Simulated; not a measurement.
# AlN (P6_3mc): N_i (6-fold void), q = −3, part 2 of 2

One charge state (−3) of a self-interstitial in AlN (P6_3mc), run in a cell of 72 host atoms with 1 N put in.

Plane-wave PAW DFT, r2SCAN; relaxation and single points of a defect supercell at fixed charge in a uniform background.

So far: The structure; Relaxation, r2SCAN.

### 3. Single point on the relaxed structure

Level of this step: plane-wave PAW DFT, r2SCAN; single point of a charged defect supercell on the structure relaxed with r2SCAN; PAW set soft_1.

Defect states can disperse in a cell of this size, so the energy is taken again at a 2×2×2 shifted mesh, on the relaxed structure. This run also reports how far each state near the gap is spread.

The sampling is now a 2×2×2 shifted mesh.

Contents of qm3.point/input.yaml:

```yaml
crystal:
  checkpoint: "../qm3.relax.run"
  host: checkpoint
total_charge: -3
basis:
  ecutwfc: 500
  xc_grid: 2
hamiltonian:
  xc: r2scan
  pseudopotentials: { kind: paw, paw: { folder: soft_1 } }
kpoints:
  mp_grid: { grid: [2, 2, 2], shift: [0.5, 0.5, 0.5] }
scf:
  occupations: { method: fermi_dirac, width: 0.01 }
  max_iter: 80
output:
  forces: true
  eigenvalues: true
  charged_corrections:
    epsilon: [4.49, 4.49, 4.72]
    static_epsilon: [8.15, 8.15, 9.65]
    defect_position: [0.768304, 0.717485, 0.095]
  eigenstates: { localisation: true }
  populations: true
checkpoint:
  read: "../qm3.relax.run"
  write: "../qm3.point.run"
  compress: false
  write_wavefunctions: false
  write_every: 100000
```

Started as:

```
dft run input.yaml --threads 4 --pin off --max-ram 15073MiB --backend cpu --events-out ev --progress --plain --runs-dir out
```

Numbers of over 12 decimals in the logs are rounded to 6 here.

Output:

```text
[...]
crystal.checkpoint: the structure is that of <dir>, a `relax` run, at its step 8: its result, under r2scan at a charge of -3 e; 73 atoms read, 0 with a starting moment; crystal.structure_sha256 for this input is
[...]
Crystal: 73 atoms, lattice volume = 748.907 Å³
Basis set: ecut = 500 eV, 18913 PW (Γ), exchange–correlation on 144×144×150 points (8 copies of the dense FFT grid, shifted against one another)
Bands: 221, of which v1, the nominal top of the filled ones, is band 148 counted from 1 (147 counted from 0)
Symmetry: 1 space group operations
[...]
k-points: 4 of 8 (time reversal used)
[...]
SCF iter   6: F=-33774.967928 eV  HF=-33774.967928 eV  |F-HF|=1.69e-8  |Δ(HF+E_count)|=   1.06e-7  Δρ=2.91e-6  dr2=4.81e-8  dr2_τ=6.40e-9  ethr=3.38e-11  ⟨swp⟩=9.5  Hψ=4436  notcnv=0
SCF 1 converged in 6 iterations: F = -33774.967928 eV  dr2 = 4.81e-8
[...]
SCF converged after 6 iterations
Free energy (F): -33774.967928 eV
[...]
Internal energy: -33774.967928 eV  (E = F + TS)
E sigma→0 (E₀):  -33774.967928 eV
Fermi energy:    10.621703 eV
[...]
--- Forces (eV/Å), atoms counted from 1 ---
  atom   1  Al     0.01881228    -0.02163760    -0.02629870
  atom   2  Al    -0.02617314     0.01671115    -0.02900428
  [... 30 atoms left out ...]
  atom  33  Al     0.02173235    -0.04220482    -0.00792879
  [... 4 atoms left out ...]
  atom  38  Al    -0.02440846     0.00043054    -0.01944156
  [... 2 atoms left out ...]
  atom  41  Al    -0.00783006     0.00046743    -0.00120944
  [... 18 atoms left out ...]
  atom  60  N      0.00019903    -0.00079547     0.03832589
  [... 1 atom left out ...]
  atom  62  Al     0.00722101     0.00125368    -0.02437032
  [... 2 atoms left out ...]
  atom  65  Al     0.03577204    -0.00562763    -0.00462303
  [... 2 atoms left out ...]
  atom  68  N      0.02057796    -0.02393106    -0.04561709
  [... 1 atom left out ...]
  atom  70  Al    -0.01124175     0.02390411    -0.01677786
  atom  71  N      0.01550910    -0.02203424     0.04776136
  [... 1 atom left out ...]
  atom  73  N     -0.05857296     0.03558447     0.04682451
  max |Σ_I F_I| component: 2.42e-2 eV/Å
[...]
F Makov-Payne    = n/a  (the rows are of the electrons' constant alone; dft place-levels tells what screens the charge)
[...]
--- Band table (eV) ---
[...]
[... further k-points left out ...]
--- Löwdin populations: 73 sites ---
  site symbol       q [e]
     0     Al      1.8846
     1     Al      1.8841
  [... 30 atoms left out ...]
    32     Al      1.9032
  [... 4 atoms left out ...]
    37     Al      1.9035
  [... 2 atoms left out ...]
    40     Al      1.9018
  [... 18 atoms left out ...]
    59      N      6.1060
  [... 1 atom left out ...]
    61     Al      1.9034
  [... 2 atoms left out ...]
    64     Al      1.9030
  [... 2 atoms left out ...]
    67      N      6.1059
  [... 1 atom left out ...]
    69     Al      1.9036
    70      N      6.0871
  [... 1 atom left out ...]
    72      N      6.1274
  spilling = 0.009003 (of n_electrons = 296.000000)
```

Wall time 79 s (4 threads of Arm Neoverse V1, shared host); peak memory 4 GiB.

The column dr2 measures how far the density is from self-consistency, as an energy; F and HF (Harris–Foulkes) agree once it is small.

Under r2SCAN at a 2×2×2 shifted mesh the largest force component on this structure is 0.06 eV/Å.

States next to the filling edge at the first k-point, on the run's own zero (eigenstates.tsv). The participation number counts the atoms that a state is spread over, of 73; bands count from 0.

```
spin  band  energy (eV)  occupation  participation  largest share on  share
both   142        6.951        2.00           17.4               N36   0.13
both   143        7.031        2.00           20.1               N68   0.11
both   144        7.143        2.00           19.4               N68   0.12
both   145        8.638        2.00            6.0               N73   0.36
both   146        8.782        2.00            5.3               N73   0.38
both   147        8.909        2.00            5.6               N73   0.37
both   148       12.655        0.00           24.2               Al9   0.09
both   149       12.900        0.00           63.0              Al10   0.03
both   150       12.938        0.00           58.0               Al5   0.03
both   151       13.056        0.00           62.2              Al25   0.03
both   152       13.242        0.00           63.2              Al53   0.03
```

Under r2SCAN at the first k-point of a 2×2×2 shifted mesh, the highest filled state is spread over 6 of 73 atoms, and the lowest empty one, 3.75 eV above it, is spread over 24 of 73 atoms.

Löwdin populations of the atoms near the centre, and their excess over far atoms of the same element, which can also hold differences between inequivalent host sites (the log counts sites from 0):

| atom | distance from the centre (Å) | electrons | excess |
| --- | --- | --- | --- |
| N73 | 0.82 | 6.127 | 0.040 |
| Al65 | 1.63 | 1.903 | 0.015 |
| Al70 | 1.64 | 1.904 | 0.015 |
| Al62 | 1.64 | 1.903 | 0.015 |
| N71 | 1.97 | 6.087 | 0.000 |
| N60 | 2.12 | 6.106 | 0.019 |
| N68 | 2.12 | 6.106 | 0.018 |
| Al33 | 2.57 | 1.903 | 0.015 |

From the caveats of place-levels on the r2SCAN run of this state at a 2×2×2 shifted mesh, each cut to its opening words:

- charge −3: it parts from the run that its charge is read beside by 3 carriers, of which the mean alone is read, by the spins about the atoms: that is narrow, but one of [...]
- charge −3: its alignment with the host at atomic sites is doubtful: the mean over the far sites moves by +0.0968 eV from their farther parts to their nearer, more than [...]
- charge −3: its displacements don't fall off away from the defect: farther atoms stand 0.049 Å off the host's places

### 4. What came out

* charge: −3
* total moment: none, the run has no spin polarisation
* energy gained in the first finished relaxation of this state as set up: 12.64 eV, from the start as set up
* largest displacement from the places given at the start: 0.82 Å
* neighbours of N73: Al 1.90, Al 1.90, Al 1.90, Al 2.06, Al 2.06, Al 2.07 Å
* correction by place-levels, image charge and alignment (r2SCAN): 1.83 eV
* highest filled state at the first k-point: spread over 6 of 73 atoms
* lowest empty state at the first k-point: 3.75 eV above it, spread over 24 of 73 atoms

At charge −3 the cell relaxes by 12.64 eV from its start (a figure that depends in part on that start) in its first finished relaxation; after the last one (r2SCAN) atoms stand up to 0.82 Å from the places given at the start; at the first k-point the highest filled state is spread over 6 of 73 atoms and the lowest empty one lies 3.75 eV above it. place-levels (r2SCAN) holds charge −3 at 0 μB (lowest) and 2 μB (2.70 eV over the lowest), and puts (−2/−3) at 3.58 eV (no change of the lowest state) above the valence top, with a gap of 4.88 eV. The energy fell by 12.644 eV from the randomly displaced start; against the sites as typed, N73 ends farthest off, by 0.82 Å. N73 ends 0.82 Å from where it was put, so the defect's name tells the start alone. Against a neutral run at the same places, place-levels reads the difference in charge as narrow (1.14 Å where it is widest against the cell, wide from 1.40 Å); the carrier so read can be that of either run. Keep in mind: r2SCAN makes the gap too small and tends to spread out bound carriers.

[Logs are printed without paths, hosts, clocks, repeated set-up lines and the standing remarks that a program may print on its own settings, such as how far it seeks lower states.]

[Hosts, paths, dates, database ids (printed as entryN), source tags and the programs' standing remarks are cut or masked in the printed files.]

[A defect's name tells the site on which it was built; relaxed atoms can leave that site.]

[For some hosts the program warned that the k-mesh of the response run may be too coarse for force constants and the static dielectric constant; such warnings are not shown here.]
